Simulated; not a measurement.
## Screening in LiBH4 (Ama2)

Wanted: ε∞ of LiBH4 (Ama2) from perturbation theory, a sum over states and the RPA step of G0W0, with cost.

Program: an electronic-structure code. Level of theory: linear response on PBE, plane waves, PAW. Results are calculated unless marked as measured.

## (1) Starting point

It takes space group Ama2 (No. 40, orthorhombic). Conventional cell: a = 6.395 Å, b = 5.632 Å, c = 5.579 Å, α = 90.00°, β = 90.00°, γ = 90.00°. Nearest to Li lie 8 H at 2.04 to 2.24 Å and 4 B at 2.52 to 2.58 Å. B has 4 H at 1.22 to 1.23 Å and 4 Li at 2.52 to 2.58 Å nearest. Nearest to H lie 1 B at 1.23 Å and 3 H at 1.98 to 2.03 Å and 1 Li at 2.09 Å. Nearest to H lie 1 B at 1.22 Å. Nearest to H lie 1 B at 1.22 Å and 4 H at 1.92 to 2.06 Å and 2 Li at 2.04 Å. Farther neighbours are not listed.

The cell and positions are those that the Materials Project relaxed with its own functionals (PBE, PBE+U or r2SCAN), kept fixed. The default PAW set here is soft_2. Its files were made with PBE.

## (2) Response to a homogeneous field

ε∞ sets how strongly the crystal screens. Perturbation theory gives it with local fields and without a sum over empty bands.

This step: dielectric response by perturbation theory, PBE, plane waves, PAW.

The input, input.yaml:

```yaml
crystal:
  lattice:
    - [6.395167, 0.0, 0.0]
    - [0.0, 2.815843, 2.789496]
    - [0.0, -2.815843, 2.789496]
  atoms:
    - { symbol: Li, position: [0.5, 0.005481, 0.005481] }
    - { symbol: Li, position: [0.0, 0.005481, 0.005481] }
    - { symbol: B, position: [0.75, 0.514749, 0.981264] }
    - { symbol: B, position: [0.25, 0.981264, 0.514749] }
    - { symbol: H, position: [0.594836, 0.52733, 0.163225] }
    - { symbol: H, position: [0.405164, 0.163225, 0.52733] }
    - { symbol: H, position: [0.905164, 0.52733, 0.163225] }
    - { symbol: H, position: [0.094836, 0.163225, 0.52733] }
    - { symbol: H, position: [0.75, 0.738911, 0.773245] }
    - { symbol: H, position: [0.25, 0.773245, 0.738911] }
    - { symbol: H, position: [0.75, 0.256414, 0.810946] }
    - { symbol: H, position: [0.25, 0.810946, 0.256414] }
kpoints:
  mp_grid: { grid: [4, 6, 6] }
hamiltonian:
  xc: pbe
scf:
  occupations: { method: fixed }
dielectric: {}
```

Run with:

```console
> dft run input.yaml --threads 3 --pin off --max-ram 64512MiB --backend cuda --events-out ev --progress --plain --runs-dir out --devices 1 --max-vram 24GiB  # rebuilt from the run's record
```

Numbers of over 12 decimals in the logs are rounded to 6 here.

The log of the run:

```text
GPUs: using 1 of 1 available (devices: 1).
Engine: dft, x86_64-unknown-linux-gnu
Pseudopotentials: kind: paw
Pseudopotential: Li, paw, valence charge 3, recommended cutoff 420 eV (normal), Li.paw
Pseudopotential: B, paw, valence charge 3, recommended cutoff 420 eV (normal), B.paw
Pseudopotential: H, paw, valence charge 1, recommended cutoff 420 eV (normal), H.paw
Functional definition: PBE
  parameter kappa = 0.804
  parameter beta = 0.066725
  exchange = pbe_x(kappa = kappa, mu = beta*pi^2/3)
  correlation = pbe_c(beta = beta)
device memory: the entry about to start is reckoned to put 2.6 GiB on a device that reports 64.2 GiB free (of which the cap on the GPU budget leaves the run 24.0 GiB)
GPU FFT provider: cuFFT
GPU libraries: cuBLAS 13.8.2, cuFFT 12.4.0, cuSOLVER 12.3.4
Crystal: 12 atoms, lattice volume = 100.465 Å³
Basis set: ecut = 420 eV, 1981 PW (Γ), exchange–correlation on 96×54×54 points (8 copies of the dense FFT grid, shifted against one another)
Bands: 22, of which v1, the nominal top of the filled ones, is band 10 counted from 1 (9 counted from 0)
Symmetry: 4 space group operations
k-points: 76 of 144 (irreducible under 1 space group operation, time reversal used)
Non-local potential: Li, projectors of the file, l = 0: 3, l = 1: 2, l = 2: 1
Non-local potential: B, projectors of the file, l = 0: 2, l = 1: 2, l = 2: 1
Non-local potential: H, projectors of the file, l = 0: 2, l = 1: 1
PAW form: soft (Blöchl's): semilocal exchange-correlation on the pseudo side does not see the compensation charge
PAW one-centre angular grid: Li, 110 points (default); XC on 64 Gauss nodes
PAW one-centre angular grid: B, 110 points (default); XC on 64 Gauss nodes
PAW one-centre angular grid: H, 110 points (default); XC on 64 Gauss nodes
Initial density: superposition of atomic densities (neutral atoms: chi_scale 0, normalization atom), corrected by the library's trained network
Initial wavefunctions: pseudopotential atomic-orbital guess
GPU buffer pool allocated for 34992 grid points (all kernels)
GPU transforms: local potential and band sums: pruned to the plane-wave sphere, on 45×27×27
Functional: x = pbe(κ = 0.804, μ = 0.219515), c = pbe(β = 0.066725)
SCF iter   1: F=—  HF=-851.975787 eV  |F-HF|=—  |Δ(HF+E_count)|=         —  Δρ=1.09e-3  dr2=7.93e-4  ethr=1.77e-3  ⟨swp⟩=4.3  Hψ=7272  notcnv=0  defer=690
preconditioner: auto → none  [insulator: Δε(μ)=5.417 eV  Ē_g=12.737 eV  n_scr=16 (ndim 8)  ℏωp=14.8 eV  f_vac=0.016  ε∞_Penn≈2.4]
SCF iter   2: F=—  HF=-851.976304 eV  |F-HF|=—  |Δ(HF+E_count)|=   5.17e-4  Δρ=4.93e-4  dr2=1.46e-4  ethr=3.96e-6  ⟨swp⟩=3.0  Hψ=3192  notcnv=0  defer=760
SCF iter   3: F=—  HF=-851.976571 eV  |F-HF|=—  |Δ(HF+E_count)|=   2.68e-4  Δρ=1.20e-4  dr2=1.40e-5  ethr=7.32e-7  ⟨swp⟩=2.0  Hψ=2050  notcnv=0  defer=760
SCF iter   4: F=—  HF=-851.976588 eV  |F-HF|=—  |Δ(HF+E_count)|=   1.66e-5  Δρ=2.14e-5  dr2=2.78e-7  ethr=6.98e-8  ⟨swp⟩=2.0  Hψ=1898  notcnv=0  defer=382
SCF iter   5: F=—  HF=-851.976664 eV  |F-HF|=—  |Δ(HF+E_count)|=   7.58e-5  Δρ=4.44e-6  dr2=1.21e-8  ethr=1.39e-9  ⟨swp⟩=2.0  Hψ=1898  notcnv=0  defer=382
SCF iter   6: F=—  HF=-851.976664 eV  |F-HF|=—  |Δ(HF+E_count)|=   4.57e-8  Δρ=7.52e-7  dr2=4.02e-10  ethr=6.07e-11  ⟨swp⟩=2.0  Hψ=1898  notcnv=0  defer=382
SCF iter   7: F=-851.976664 eV  HF=-851.976664 eV  |F-HF|=7.16e-12  |Δ(HF+E_count)|=   1.42e-9  Δρ=1.23e-7  dr2=1.60e-11  ethr=1.00e-12  ⟨swp⟩=7.9  Hψ=7593  notcnv=0
SCF 1 converged in 7 iterations: F = -851.976664 eV  dr2 = 1.60e-11
  greatest PAW one-centre occupation: 1.000 electrons in one spin orbital (limit 2), on the Li atom at site 1 (counted from 0), in its partial waves of l = 0
the response reads at least the filled bands of the reference SCF and the lowest empty band at each k-point, and that SCF's band table does not vouch for those bands. The notice of the band table in this run's record says why
device memory: the entry about to start is reckoned to put 0.3 GiB on a device that reports 64.2 GiB free (of which the cap on the GPU budget leaves the run 24.0 GiB)
NSCF: frozen V_eff on 1 k-points
device memory: the entry about to start is reckoned to put 0.3 GiB on a device that reports 64.2 GiB free (of which the cap on the GPU budget leaves the run 24.0 GiB)
NSCF: frozen V_eff on 1 k-points
device memory: the entry about to start is reckoned to put 0.1 GiB (of the 0.1 GiB reckoned in all, the device holds 0.1 GiB already) on a device that reports 64.2 GiB free (of which the cap on the GPU budget leaves the run 24.0 GiB)
device memory: the entry about to start is reckoned to put 1.4 GiB (of the 1.5 GiB reckoned in all, the device holds 0.1 GiB already) on a device that reports 64.2 GiB free (of which the cap on the GPU budget leaves the run 23.9 GiB)
DFPT response loops at Γ: preconditioner auto → none (the input reference at scf.mixing.eps_inf says where Resta's filter doesn't serve); β = 0.50; Broyden in place of MSR1
── the response to a field inside a basis, on 4×6×6 k-points: an SCF that follows is theirs, and a resumed run solves both again ──
device memory: the entry about to start is reckoned to put 0.2 GiB on a device that reports 65.1 GiB free (of which the cap on the GPU budget leaves the run 23.9 GiB)
GPU FFT provider: cuFFT
GPU libraries: cuBLAS 13.8.2, cuFFT 12.4.0, cuSOLVER 12.3.4
Bands: 11, of which v1, the nominal top of the filled ones, is band 10 counted from 1 (9 counted from 0)
k-points: 24 of 144 (time reversal used)
Initial density: handed on by an earlier stage of this run
Initial wavefunctions: pseudopotential atomic-orbital guess (no wavefunctions were taken with the density)
GPU buffer pool allocated for 34992 grid points (all kernels)
GPU transforms: band sums: pruned to the plane-wave sphere, on 45×27×27
Eigensolver: Dense (24 Hₖ)
SCF iter   1: F=—  HF=-851.978805 eV  |F-HF|=—  |Δ(HF+E_count)|=         —  Δρ=2.61e-4  dr2=1.39e-5  ethr=1.00e-1
preconditioner: auto → none  [insulator: Δε(μ)=5.655 eV  Ē_g=9.335 eV  n_scr=16 (ndim 8)  ℏωp=14.8 eV  f_vac=0.015  ε∞_Penn≈3.5]
SCF iter   2: F=—  HF=-851.978819 eV  |F-HF|=—  |Δ(HF+E_count)|=   1.44e-5  Δρ=1.28e-4  dr2=3.09e-6  ethr=6.96e-8
SCF iter   3: F=-851.978825 eV  HF=-851.978825 eV  |F-HF|=1.96e-8  |Δ(HF+E_count)|=   5.74e-6  Δρ=1.18e-5  dr2=9.86e-8  ethr=1.54e-8
SCF 1 converged in 3 iterations: F = -851.978825 eV  dr2 = 9.86e-8
  greatest PAW one-centre occupation: 1.000 electrons in one spin orbital (limit 2), on the Li atom at site 0 (counted from 0), in its partial waves of l = 0
device memory: the entry about to start is reckoned to put 0.1 GiB on a device that reports 64.4 GiB free (of which the cap on the GPU budget leaves the run 23.9 GiB)
device memory: the entry about to start is reckoned to put 1.5 GiB on a device that reports 64.3 GiB free (of which the cap on the GPU budget leaves the run 23.8 GiB)
DFPT response loops at Γ: mixed as the last ones told, above
SCF converged after 7 iterations
Free energy (F): -851.976664 eV
Harris-Foulkes:  -851.976664 eV  (|F-HF|=7.16e-12)
Internal energy: -851.976664 eV  (E = F + TS)
E sigma→0 (E₀):  -851.976664 eV
Fermi energy:    -2.093501 eV
--- Per-component energies (eV) ---
  E_band       = -255.051801
  E_kinetic    = 254.959353
  E_local      = -568.638710  (includes V_loc(G=0)·N_el)
  E_nonlocal   = -30.747039
  E_hartree    = 162.375994
  E_xc         = -159.402909
  E_vxc        = -198.719417  (∫ρ·V_xc dr)
  E_paw        = -203.947396  (= ΣΔE_a)
  E_vpaw       = -36.647563  (= ΣTr[D̂ρ^β])
  E_aug_tail   = -0.010419  (compensation charges beyond the density's cutoff)
  E_ewald      = -306.565537
  E_smearing   = -0.000000  (= −TS)
  E_closure    = -0.000000  (closes the sum)
  Σ components = -851.976664   (vs F -851.976664, Δ=0.00e0)
--- Band table (eV; the first three rows and the last of 76) ---
  k-point 0: bands = [... 6 lower, -2.9124, -2.3310, -2.2571, -2.1812, 4.2101, 5.2116, 6.4666, 6.6496, ... 8 higher]
  k-point 1: bands = [... 6 lower, -2.9292, -2.5483, -2.4520, -2.1287, 4.5427, 5.5768, 6.5258, 6.8846, ... 8 higher]
  k-point 2: bands = [... 6 lower, -3.5669, -2.7698, -2.5037, -2.0935, 5.1431, 6.2461, 6.2665, 6.8114, ... 8 higher]
  k-point 75: bands = [... 6 lower, -3.5638, -3.5638, -3.0316, -3.0316, 4.1148, 4.1148, 6.6769, 6.6769, ... 8 higher]
--- Dielectric response (ions clamped): 3 representative field directions + reference, inside a basis on a mesh of 144 k-points (Σ response iterations 12) ---
  ε∞ (high-frequency dielectric tensor):
        2.598786    -0.000000     0.000000
       -0.000000     2.571868    -0.000000
        0.000000    -0.000000     2.578456
  Born effective charges Z* (e; rows j = field, columns β = displacement):
    site 0:
         1.10800    0.02548    0.00000
        -0.01226    1.02954   -0.00000
         0.00000    0.00000    1.01364
    site 1:
         1.10800   -0.02548    0.00000
         0.01226    1.02954   -0.00000
         0.00000   -0.00000    1.01364
    site 2:
         0.14572    0.00000    0.00000
         0.00000    0.00439   -0.06737
         0.00000   -0.07784    0.01834
    site 3:
         0.14572    0.00000    0.00000
         0.00000    0.00439    0.06737
         0.00000    0.07784    0.01834
    site 4:
        -0.42080   -0.09999    0.13181
        -0.08817   -0.19056   -0.02286
         0.11728   -0.01573   -0.21821
    site 5:
        -0.42080   -0.09999   -0.13181
        -0.08817   -0.19056    0.02286
        -0.11728    0.01573   -0.21821
    site 6:
        -0.42080    0.09999   -0.13181
         0.08817   -0.19056   -0.02286
        -0.11728   -0.01573   -0.21821
    site 7:
        -0.42080    0.09999    0.13181
         0.08817   -0.19056    0.02286
         0.11728    0.01573   -0.21821
    site 8:
        -0.20234   -0.00000   -0.00000
        -0.00000   -0.50277   -0.06444
        -0.00000   -0.15043   -0.11699
    site 9:
        -0.20234    0.00000   -0.00000
         0.00000   -0.50277    0.06444
        -0.00000    0.15043   -0.11699
    site 10:
        -0.20979   -0.00000   -0.00000
        -0.00000   -0.15003   -0.17957
        -0.00000   -0.12166   -0.47857
    site 11:
        -0.20979    0.00000   -0.00000
         0.00000   -0.15003    0.17957
        -0.00000    0.12166   -0.47857
  Z* charge neutrality: 2.237e-3 e pre-enforcement
  solved inside a basis spanned on kpoints, on 4×6×6 k-points, its susceptibility summed on 6×10×10: ε∞ is read to err by 5.7e-3, Z* by 4.8e-3 e (field_mesh: kpoints solves on kpoints); Z* is corrected for what the basis lacks
```

It took 10 s on 1 × NVIDIA H100 80GB HBM3 (shared by 3 runs) with 3 threads of AMD EPYC 7R13 (Zen 3), shared host; peak memory 1.6 GiB.

This step gave:

- stated error of ε∞: 0.0057

One over ε∞ averages 0.39, above the quarter of exact exchange in PBE0, which should therefore fall short.

High-frequency dielectric tensor:

```
2.60 0.00 0.00
0.00 2.57 0.00
0.00 0.00 2.58
```

Born effective charge (e), principal values of the symmetric part by kind of site:

| atom | atoms with these values | low | middle | high | mean |
| --- | --- | --- | --- | --- | --- |
| Li1 | 2 | 1.01 | 1.03 | 1.11 | 1.05 |
| B3 | 2 | -0.06 | 0.08 | 0.15 | 0.06 |
| H5 | 4 | -0.50 | -0.22 | -0.11 | -0.28 |
| H9 | 4 | -0.53 | -0.20 | -0.09 | -0.27 |

In full for H9:

```
-0.20  0.00  0.00
 0.00 -0.50 -0.06
 0.00 -0.15 -0.12
```

## (3) Independent-particle spectrum

The independent-particle spectrum shows where the oscillator strength lies, before excitons and local fields.

This step: independent-particle optics on PBE, plane waves, PAW.

input.yaml, as its differences from that of step 2:

```diff
@@ -24,2 +24,4 @@
   occupations: { method: fixed }
-dielectric: {}
+  n_extra_bands: 68
+output:
+  optics: { e_range: [0, 25], de: 0.1, sigma: 0.2 }
```

The log of the run:

```text
[...]
GPUs: using 1 of 1 available (devices: 1).
[...]
GPU FFT provider: cuFFT
GPU libraries: cuBLAS 13.8.2, cuFFT 12.4.0, cuSOLVER 12.3.4
Crystal: 12 atoms, lattice volume = 100.465 Å³
Basis set: ecut = 420 eV, 1981 PW (Γ)
Bands: 78, of which v1, the nominal top of the filled ones, is band 10 counted from 1 (9 counted from 0)
Symmetry: 4 space group operations
[...]
k-points: 39 of 144 (time reversal used)
[...]
GPU buffer pool allocated for 32805 grid points (all kernels)
[...]
SCF iter   1: F=—  HF=-851.976066 eV  |F-HF|=—  |Δ(HF+E_count)|=         —  Δρ=1.07e-3  dr2=7.60e-4  ethr=1.77e-3  ⟨swp⟩=4.0  Hψ=9876  notcnv=0  defer=2551
[...]
SCF iter   8: F=-851.976681 eV  HF=-851.976681 eV  |F-HF|=2.39e-12  |Δ(HF+E_count)|=  3.50e-11  Δρ=2.77e-8  dr2=8.68e-13  ethr=1.00e-12  ⟨swp⟩=8.8  Hψ=19543  notcnv=0
SCF 1 converged in 8 iterations: F = -851.976681 eV  dr2 = 8.68e-13
[...]
Optics k sum: 0 of 39 k-points
Optics k sum: 2 of 39 k-points
[...]
Optics k sum: 39 of 39 k-points
[...]
SCF converged after 8 iterations
Free energy (F): -851.976681 eV
[...]
Internal energy: -851.976681 eV  (E = F + TS)
E sigma→0 (E₀):  -851.976681 eV
Fermi energy:    -2.093499 eV
[...]
--- Band table (eV; the first three rows and the last of 39) ---
  k-point 0: bands = [... 6 lower, -2.9124, -2.3310, -2.2571, -2.1812, 4.2102, 5.2116, 6.4666, 6.6496, ... 64 higher]
  k-point 1: bands = [... 6 lower, -2.9291, -2.5483, -2.4520, -2.1287, 4.5427, 5.5768, 6.5258, 6.8847, ... 64 higher]
  k-point 2: bands = [... 6 lower, -3.5669, -2.7698, -2.5037, -2.0935, 5.1432, 6.2461, 6.2665, 6.8114, ... 64 higher]
  k-point 38: bands = [... 6 lower, -3.5638, -3.5638, -3.0316, -3.0316, 4.1148, 4.1148, 6.6769, 6.6769, ... 64 higher]
```

Run time: 15 s. Hardware: 1 × NVIDIA H100 80GB HBM3 (shared by 3 runs) with 3 threads; peak memory 1.5 GiB; 31 s of CPU time.

This step gave:

| Property | Result |
| --- | --- |
| ε∞ without local fields (xx, yy, zz) | 2.752, 2.744, 2.751 |
| electrons in the f-sum (xx, yy, zz) | 17.18, 17.19, 17.19 |
| bands in the explicit sum (the static value is completed to all bands) | 78 |

The sum gives ε∞ = 2.75 and 2.74 without local fields.

The ε₂ has structure finer than the step of the table below, so its rows give means over 1 eV, whole bins alone (the curve runs from 0 to 25 eV). Peaks (eV: height): xx 8.5: 8.38; yy 7.8: 6.08, 8.6: 4.95, 9.7: 4.66; zz 7.7: 5.64, 8.7: 5.26.

Independent particles, no local fields, Gaussian width 0.2 eV. Table of ε₂ by photon energy; means over each step:

| photon energy (eV) | xx | yy | zz |
| --- | --- | --- | --- |
| 5 | 0 | 0 | 0 |
| 6 | 0.0273 | 0.103 | 0.0626 |
| 7 | 1.22 | 1.92 | 1.97 |
| 8 | 5.91 | 4.96 | 4.96 |
| 9 | 5.28 | 4.28 | 4.99 |
| 10 | 4.04 | 4.33 | 3.91 |
| 11 | 2.51 | 3.46 | 3.10 |
| 12 | 2.11 | 2.05 | 2.10 |
| 13 | 1.29 | 1.36 | 1.39 |
| 14 | 1.12 | 0.957 | 1.04 |
| 15 | 0.887 | 0.800 | 0.834 |
| 16 | 0.779 | 0.684 | 0.680 |
| 17 | 0.502 | 0.501 | 0.431 |
| 18 | 0.359 | 0.490 | 0.390 |
| 19 | 0.291 | 0.287 | 0.295 |
| 20 | 0.214 | 0.219 | 0.208 |
| 21 | 0.195 | 0.202 | 0.192 |
| 22 | 0.159 | 0.190 | 0.190 |
| 23 | 0.160 | 0.139 | 0.165 |
| 24 | 0.131 | 0.109 | 0.136 |

(Continued in part 2 of 2.)

[Paths, hosts, dates, memory and timing lines, banners, echoed tables and standing remarks are left out of the program output.]

[Logs are printed without paths, hosts, clocks, repeated set-up lines and the standing remarks that a program may print on its own settings, such as how far it seeks lower states.]

[Runs of the session that timed out or met a known fault of the program may be left out.]

[Cells called generated may have been cut or substituted from an entry of the Crystallography Open Database or the Materials Project.]

[Hosts, paths, dates, database ids (printed as entryN), source tags and the programs' standing remarks are cut or masked in the printed files.]
